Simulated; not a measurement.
# Br_O (0) in a 120-atom cell of Al2O3 (R-3c), part 2 of 2

How does the lattice of Al2O3 (R-3c) respond to Br_O at charge 0, and which states lie at the filling edge? The model is a cell of 120 host atoms with 1 O taken out and 1 Br put in.

Plane-wave PAW DFT, PBEsol; relaxation and single points of a defect supercell.

So far: Starting point; Relaxing the atoms, PBEsol.

## (3) Single point on the relaxed structure

Level of this step: plane-wave PAW DFT, PBEsol; single point of a neutral defect supercell on the structure relaxed with PBEsol.

This run also reports how far each state near the gap is spread, and the spin density at the nuclei.

The input, q0_M1.point/input.yaml:

```yaml
crystal:
  checkpoint: "../q0_M1.relax.run"
  host: checkpoint
basis:
  ecutwfc: 420
  xc_grid: 2
hamiltonian:
  xc: pbesol
kpoints:
  mp_grid: { grid: [1, 1, 1], shift: [0.25, 0.25, 0.25] }
magnetization:
  spin_polarized: true
  initial_magnetization: 1
  spin_locking: { lock_magnetization: hard }
scf:
  occupations: { method: fixed }
  max_iter: 100
output:
  forces: true
  eigenvalues: true
  charged_corrections:
    epsilon: [3.3, 3.3, 3.26]
    static_epsilon: [9.72, 9.72, 11.81]
    defect_position: [0.680261, 0.513594, 0.583333]
  eigenstates: { localisation: true }
  populations: true
  efg: {}
  band_densities: [{ bands: [v1, v1] }, { bands: [c1, c1] }]
  write_density: true
  write_potential: true
  volumetric_format: npy
checkpoint:
  read: "../q0_M1.relax.run"
  write: "../q0_M1.point.run"
  compress: false
  write_wavefunctions: false
  write_every: 100000
```

The run is started by

```bash
dft run input.yaml --threads 4 --pin off --max-ram 6594MiB --backend cpu --events-out ev --progress --plain --runs-dir out
```

Numbers of over 12 decimals in the logs are rounded to 6 here.

Output:

```text
[...]
crystal.checkpoint: the structure is that of <dir>, a `relax` run, at its step 6: its result, under pbesol at a charge of 0 e; 120 atoms read, 0 with a starting moment; crystal.structure_sha256 for this input is
[...]
Crystal: 120 atoms, lattice volume = 1027.470 Å³
Basis set: ecut = 420 eV, 20023 PW (Γ), exchange–correlation on 128×128×180 points (8 copies of the dense FFT grid, shifted against one another)
Bands: 409, of which v1, the nominal top of the filled ones, is band 289 counted from 1 (288 counted from 0)
Symmetry: 1 space group operations
[...]
k-points: 1
[...]
Starting moments: Σ|m| = 1 μB on 120 of 120 sites; this step starts from the density that it was given
[...]
SCF iter   1: F=—  HF=-67912.071257 eV  |F-HF|=—  |Δ(HF+E_count)|=         —  Δρ=1.54e-6 (↑1.54e-6 ↓1.50e-6)  dr2=6.66e-8  dr2_m=9.46e-11  M=1.000 μB ∫|m|=1.015 μB  β_m=0.30  ethr=3.65e-11  ⟨swp⟩=3.5  Hψ=1919  notcnv=0
[...]
SCF iter   2: F=-67912.071257 eV  HF=-67912.071257 eV  |F-HF|=4.45e-9  |Δ(HF+E_count)|=   1.14e-8  Δρ=7.27e-7 (↑7.27e-7 ↓7.03e-7)  dr2=1.50e-8  dr2_m=5.30e-11  M=1.000 μB ∫|m|=1.015 μB  ethr=1.15e-11  ⟨swp⟩=8.0  Hψ=4018  notcnv=0
SCF 1 converged in 2 iterations: F = -67912.071257 eV  dr2 = 1.50e-8
[...]
SCF converged after 2 iterations
Magnetization: 1.0000 μB (289.0000 up, 288.0000 down)
Absolute magnetization: 1.0150 μB (∫|ρ↑−ρ↓|, with the PAW one-centre terms)
[...]
Per-site moments (μB) at R_I (Å): [(0.00229485, 0.755440), (0.00232571, 0.763639), (0.00195118, 0.763106), [... 117 left out ...]
Free energy (F): -67912.071257 eV
[...]
Internal energy: -67912.071257 eV  (E = F + TS)
E sigma→0 (E₀):  -67912.071257 eV
Fermi energy:    14.746134 (↑ 14.746134, ↓ 7.868037) eV
[...]
--- Forces (eV/Å), atoms counted from 1 ---
  atom   1  Al    -0.00268727    -0.00066146     0.00113053
  atom   2  Al    -0.00044528    -0.00041550    -0.00080652
  [... 62 atoms left out ...]
  atom  65  Al     0.00902397    -0.00464425    -0.00245661
  [... 14 atoms left out ...]
  atom  80  O     -0.00056563    -0.00582666    -0.00091872
  [... 10 atoms left out ...]
  atom  91  Al    -0.00996360     0.00364592     0.00445321
  [... 7 atoms left out ...]
  atom  99  Al     0.00200916     0.00151127    -0.00505500
  [... 2 atoms left out ...]
  atom 102  Al     0.00173739     0.00452208     0.00294097
  [... 2 atoms left out ...]
  atom 105  O     -0.00537449    -0.00293074    -0.00618128
  [... 1 atom left out ...]
  atom 107  Br     0.00470808    -0.00089183     0.00324507
  [... 1 atom left out ...]
  atom 109  O     -0.00067393    -0.00071321    -0.00292958
  [... 7 atoms left out ...]
  atom 117  O     -0.00264521    -0.00327285    -0.00007909
  [... 2 atoms left out ...]
  atom 120  O     -0.00312883    -0.00289254     0.00660790
  max |Σ_I F_I| component: 1.34e-5 eV/Å
--- PAW observables at the nuclei: V_zz in 10²¹ V/m², potentials from the cell's mean, atoms counted from 1 ---
  [... 128 lines on atoms farther from the defect left out ...]
  atom  65  Al V_zz =    +1.847357   η = 0.9907   by run symmetry: allowed
            electrostatic potential = -1231.943893 V   contact ρ = 10038.206201 e/Å³   contact ρ_s (e/Å³): all electrons +0.312196, valence +0.316922
  [... 28 lines on atoms farther from the defect left out ...]
  atom  80  O  V_zz =    -3.650148   η = 0.6756   by run symmetry: allowed
[...]
atom  91  Al V_zz =    -1.846433   η = 0.9981   by run symmetry: allowed
[...]
atom  99  Al V_zz =    -1.904591   η = 0.9719   by run symmetry: allowed
[...]
atom 102  Al V_zz =    -1.890448   η = 0.9832   by run symmetry: allowed
[...]
atom 105  O  V_zz =    -3.271306   η = 0.7206   by run symmetry: allowed
[...]
atom 107  Br V_zz =   -12.322803   η = 0.7589   by run symmetry: allowed
[...]
atom 109  O  V_zz =    -3.635699   η = 0.7053   by run symmetry: allowed
[...]
atom 117  O  V_zz =    +3.321743   η = 0.7378   by run symmetry: allowed
[...]
atom 120  O  V_zz =    +3.381933   η = 0.7432   by run symmetry: allowed
[...]
--- Band table (eV) ---
[...]
--- Löwdin populations: 120 sites ---
  site symbol       q [e]    m [muB]
     0     Al      1.7436     0.0109
     1     Al      1.7404     0.0107
  [... 62 atoms left out ...]
    64     Al      1.8774     0.0137
  [... 14 atoms left out ...]
    79      O      6.7811     0.0074
  [... 10 atoms left out ...]
    90     Al      1.8781     0.0148
  [... 7 atoms left out ...]
    98     Al      1.8361     0.0201
  [... 2 atoms left out ...]
   101     Al      1.8332     0.0164
  [... 2 atoms left out ...]
   104      O      6.7808     0.0067
  [... 1 atom left out ...]
   106     Br      6.6292     0.0056
  [... 1 atom left out ...]
   108      O      6.7810     0.0069
  [... 7 atoms left out ...]
   116      O      6.7831     0.0064
  [... 2 atoms left out ...]
   119      O      6.7831     0.0067
  spilling = 0.008212 (of n_electrons = 577.000000)
--- Band densities, each state counted as filled ---
  window                                       electrons  max residual (eV)  cut levels
  bands: [v1, v1]                    1.000000 + 1.000000             1.9e-5           0
  bands: [c1, c1]                    1.000000 + 1.000000             1.1e-4           0
```

Elapsed: 74 s, on 4 threads of Arm Neoverse V1, shared host; peak memory 3.9 GiB.

From eigenstates.tsv, first k-point; energies on the run's zero. The participation number counts the atoms that a state is spread over, of 120; bands count from 0.

| spin | band | energy (eV) | occupation | participation | largest share on | share |
| --- | --- | --- | --- | --- | --- | --- |
| down | 282 | 7.550 | 1.00 | 55.7 | O56 | 0.05 |
| down | 283 | 7.573 | 1.00 | 58.4 | O88 | 0.04 |
| down | 284 | 7.601 | 1.00 | 60.5 | O14 | 0.03 |
| down | 285 | 7.707 | 1.00 | 50.2 | Br107 | 0.05 |
| down | 286 | 7.787 | 1.00 | 20.6 | Br107 | 0.14 |
| down | 287 | 7.868 | 1.00 | 11.5 | Br107 | 0.24 |
| down | 288 | 14.780 | 0.00 | 114.4 | Al99 | 0.01 |
| down | 289 | 15.430 | 0.00 | 68.8 | Al102 | 0.05 |
| down | 290 | 15.537 | 0.00 | 26.8 | Br107 | 0.12 |
| down | 291 | 15.590 | 0.00 | 83.8 | Al99 | 0.04 |
| down | 292 | 15.620 | 0.00 | 85.5 | Al99 | 0.03 |
| up | 283 | 7.564 | 1.00 | 58.5 | O88 | 0.04 |
| up | 284 | 7.592 | 1.00 | 60.3 | O14 | 0.03 |
| up | 285 | 7.697 | 1.00 | 50.1 | Br107 | 0.05 |
| up | 286 | 7.776 | 1.00 | 20.7 | Br107 | 0.14 |
| up | 287 | 7.859 | 1.00 | 11.5 | Br107 | 0.24 |
| up | 288 | 14.746 | 1.00 | 113.9 | Al99 | 0.01 |
| up | 289 | 15.401 | 0.00 | 78.9 | Al102 | 0.05 |
| up | 290 | 15.515 | 0.00 | 27.7 | Br107 | 0.12 |
| up | 291 | 15.558 | 0.00 | 79.4 | Al99 | 0.04 |
| up | 292 | 15.592 | 0.00 | 80.8 | Al99 | 0.04 |
| up | 293 | 15.898 | 0.00 | 14.6 | Br107 | 0.19 |

Under PBEsol at one point at (¼, ¼, ¼), the highest filled state is spin up, spread over 114 of 120 atoms, and the lowest empty one, 0.03 eV above it, is spin down, spread over 114 of 120 atoms.

Löwdin populations of the atoms near the centre, and their excess over far atoms of the same element, which can also hold differences between inequivalent host sites (the log counts sites from 0):

| atom | distance from the centre (Å) | electrons | excess |
| --- | --- | --- | --- |
| Br107 | 0.18 | 6.629 | - |
| Al99 | 2.18 | 1.836 | 0.096 |
| Al102 | 2.18 | 1.833 | 0.093 |
| Al65 | 2.29 | 1.877 | 0.138 |
| Al91 | 2.29 | 1.878 | 0.138 |
| O120 | 2.54 | 6.783 | 0.002 |
| O117 | 2.54 | 6.783 | 0.002 |
| O80 | 2.70 | 6.781 | 0.000 |

The atoms' spheres hold 0.46 of the 1 μB, none over 0.01 μB.

Contact couplings A = (2/3) μ0 ge μB gN μN ρs / (2S h), for each element's most abundant magnetic isotope:

| atom | isotope | distance from the centre (Å) | contact spin density (e/Å³) | A (MHz) |
| --- | --- | --- | --- | --- |
| Br107 | 79Br | 0.18 | 1.21 | 201.3 |
| Al31 | 27Al | 3.19 | 0.524 | 90.5 |
| Al99 | 27Al | 2.18 | 0.499 | 86.2 |
| Al95 | 27Al | 3.20 | 0.498 | 86.0 |
| Al102 | 27Al | 2.18 | 0.423 | 73.1 |
| Al12 | 27Al | 3.61 | 0.418 | 72.2 |
| Al100 | 27Al | 3.44 | 0.413 | 71.3 |
| Al68 | 27Al | 3.44 | 0.412 | 71.2 |
| Al9 | 27Al | 3.61 | 0.411 | 70.9 |
| Al62 | 27Al | 3.97 | 0.382 | 66.0 |

Spin density in the ac plane at fractional y = 0.514, through the centre, with atoms of O and Al and Br within 0.45 Å of it.

Ten even steps from '0' (-0.01 × 1e-2 e/Å³) to '9' (1.44 × 1e-2 e/Å³), each cell a mean:
```
100000000000011000000000000
100035100000111001640000000
000022000000000001310000000
000000000001100000000000000
000000000000111000000000000
000000003960011000000058300
000000002520011000000033000
001000000000001100000000011
000000001221001000110000110
110068200111110000010000111
210033000100000000000000011
110000011000000000000000001
110011100000011000000000001
110011002940011100000166101
000110000310011111100034000
000000000000000011000000000
000000000000000000000000000
000165000000000004820000000
000021000000000001310000000
000000000000000000000000000
000000000000000000000000000
000000002520000000000154000
100000001200011000000131000
000000000000011000000000000
```
Columns run along a (9.5 Å), rows up along c (13.0 Å). Atoms in or near the plane, at fractional coordinates: O at (0.32, 0.42), O at (0.16, 0.92), Al at (0.00, 0.65), Al at (0.00, 0.85), Al at (0.00, 0.15), Al at (0.00, 0.35), O at (0.33, 0.76), O at (0.18, 0.58), O at (0.33, 0.08), O at (0.15, 0.25), O at (0.82, 0.41), O at (0.67, 0.92), Al at (0.46, 0.66), Al at (0.50, 0.86) and more.

Electrostatic potential energy in the ac plane at fractional y = 0.514, through the centre, with atoms of O and Al and Br within 0.45 Å of it. With pseudopotentials it is smooth inside the atoms' cores, unlike the true potential.

Values in eV, 13 rows by 16 columns, each cell a mean:
```
  9  10 -10 -10   9  12  12   9   7  10  -8 -11   9  12  12  10
 -1  -2  -7  -5  12  12   5  -4  -1  -3  -7  -7  11  12   5  -4
 -2   3  11  12   4 -13  -2  -1  -1   4  12  12   9  -8  -4  -1
  1   7  12  11   2 -18  -9  -1   0   9  12  11   6 -19 -11   3
  0  -3   1   2  11   9  -4  -1  -6  -1 -12  -9   7  11   4  -4
  3   6 -21 -23   8  12  10   7   7  -9 -34 -33  -1  11  11   5
 13  13  12   9   8   6  12  13  13  11   4   4   8   9  13  13
  0   5  11  12  -1 -28  -6   2   0   5  11  12   0 -27  -5   3
  0  -4   8  12  12   9   6  -5   0  -4   9  12  12   8   5  -5
  3   0 -27 -14  11  12  11   6   3   0 -27 -14  11  12  11   6
 -2  -1   1   6  10  11   7  -3  -2  -1   0   6  10  11   7  -3
 -2   0  11  12  -2 -24  -6  -2  -2   0  11  12  -2 -24  -7  -2
 11  13  13  11   4  -6   7  12  11  13  13  11   4  -7   7  12
```
Columns run along a (9.5 Å; values clipped at the 3rd and 97th percentile), rows up along c (13.0 Å). Atoms in or near the plane, at fractional coordinates: O at (0.32, 0.42), O at (0.16, 0.92), Al at (0.00, 0.65), Al at (0.00, 0.85), Al at (0.00, 0.15), Al at (0.00, 0.35), O at (0.33, 0.76), O at (0.18, 0.58), O at (0.33, 0.08), O at (0.15, 0.25), O at (0.82, 0.41), O at (0.67, 0.92), Al at (0.46, 0.66), Al at (0.50, 0.86) and more.

Valence density in the ac plane at fractional y = 0.514, through the centre, with atoms of O and Al and Br within 0.45 Å of it. It is the smooth field of the valence electrons, not physical close to the nuclei.

Ten steps, logarithmic in the rise over the least value, from '_' (0.0 e/Å³) to '@' (6.6 e/Å³), each cell a mean:
```
__..::==****++--::......______..--++****==::......____
..::==##@@@@##==::......::....--++%%@@%%**--..........
..::==**%%%%**--......::..__..--++##%%##++::......::..
__..::--====--::::::::::..____..----==--::::::::::::__
..::::::....::==**##**==--::::::::......::==****++==::
::--::::....--**@@@@%%**--::----::......==**@@@@%%++--
::::::::....--++##%%##++--::::::::......--**%%%%##++--
....::::::::::::--====::..__..::------------======--..
__..--++****++--....::......::==++++**++==--....::..__
..::==##@@@@%%++::..::::::::--++**++==++++==::..::::::
..::==**%%%%##==::..........::==++**++**++--..........
____..--======--::::....______::==++++++==::::....____
______......::==++**++--..____....::::::--==++++--::__
............--**%%@@%%++--............::==##@@%%**==::
....::......::++##%%##++--....::::......==##%%%%**==::
____::::::....::--==----..____..::::::..::--======::..
..::==++**++==::......::::::::--++****==--......::::::
::--++%%@@@@**--....::::------==##@@@@##++::....::----
::--++##@@%%**--....::::--::::==**%%@@##==::....::----
....--======--::::::::::::....::======--::::::::::::..
____::::....::==****++==::____..::::..::--++****++--..
..::::::....--**@@@@%%++--....::::....::++%%@@@@##==::
............--**%%@@##++::............::==##@@%%**--..
______..::::::--====--::________....::::--======--..__
```
Columns run along a (9.5 Å), rows up along c (13.0 Å). Atoms in or near the plane, at fractional coordinates: O at (0.32, 0.42), O at (0.16, 0.92), Al at (0.00, 0.65), Al at (0.00, 0.85), Al at (0.00, 0.15), Al at (0.00, 0.35), O at (0.33, 0.76), O at (0.18, 0.58), O at (0.33, 0.08), O at (0.15, 0.25), O at (0.82, 0.41), O at (0.67, 0.92), Al at (0.46, 0.66), Al at (0.50, 0.86) and more.

From the caveats of place-levels on the PBEsol run of this state at one point at (¼, ¼, ¼), each cut to its opening words:

- charge 0 (1 μB): a band-filling correction moves a carrier to the host's band edge, which changes its energy by -0.823 eV
- charge 0 (1 μB): flagged: stability check not made

## (4) Results

```
charge                                                                 : 0
total moment                                                           : 1.00 μB, locked in the input
energy gained in the first finished relaxation of this state as set up : 8.42 eV, from the randomly displaced start
largest displacement from the ideal sites                              : 0.43 Å
neighbours of Br107                                                    : Al 2.21, Al 2.21, Al 2.32, Al 2.32, O 2.70, O 2.70, O 2.71, O 2.71, O 2.74, O 2.74 Å
move of Br107 off its site                                             : 0.18 Å
highest filled state at the first k-point                              : spin up, spread over 114 of 120 atoms
lowest empty state at the first k-point                                : 0.03 eV above it, spin down, spread over 114 of 120 atoms
```

In words: At charge 0 the cell relaxes by 8.42 eV from its start (a figure that depends in part on that start) in its first finished relaxation; after the last one (PBEsol) atoms stand up to 0.43 Å from the ideal sites; at the first k-point the highest filled state is spread over 114 of 120 atoms and the lowest empty one lies 0.03 eV above it. place-levels (PBEsol) holds charge 0 at 1 μB, and puts (+1/0) at 6.05 eV (with band filling) above the valence top, with a gap of 6.03 eV. The energy fell by 8.421 eV from the randomly displaced start; against the sites as typed, Al91 ends farthest off, by 0.43 Å. Under PBEsol at one point at (¼, ¼, ¼), the place-levels run that reads this state adds a band-filling term of -0.82 eV, which it does where it finds carriers beyond a band edge of the host. Under PBEsol the spin or a carrier reads as spread out; as far as it is, those hyperfine couplings shrink as the cell grows and aren't those of a centre alone. What this leaves open: one k-point off the zone centre stands for the whole zone; PBEsol makes the gap too small and tends to spread out bound carriers.

[Logs are printed without paths, hosts, clocks, repeated set-up lines and the standing remarks that a program may print on its own settings, such as how far it seeks lower states.]

[Hosts, paths, dates, database ids (printed as entryN), source tags and the programs' standing remarks are cut or masked in the printed files.]

[A defect's name tells the site on which it was built; relaxed atoms can leave that site.]

[For some hosts the program warned that the k-mesh of the response run may be too coarse for force constants and the static dielectric constant; such warnings are not shown here.]
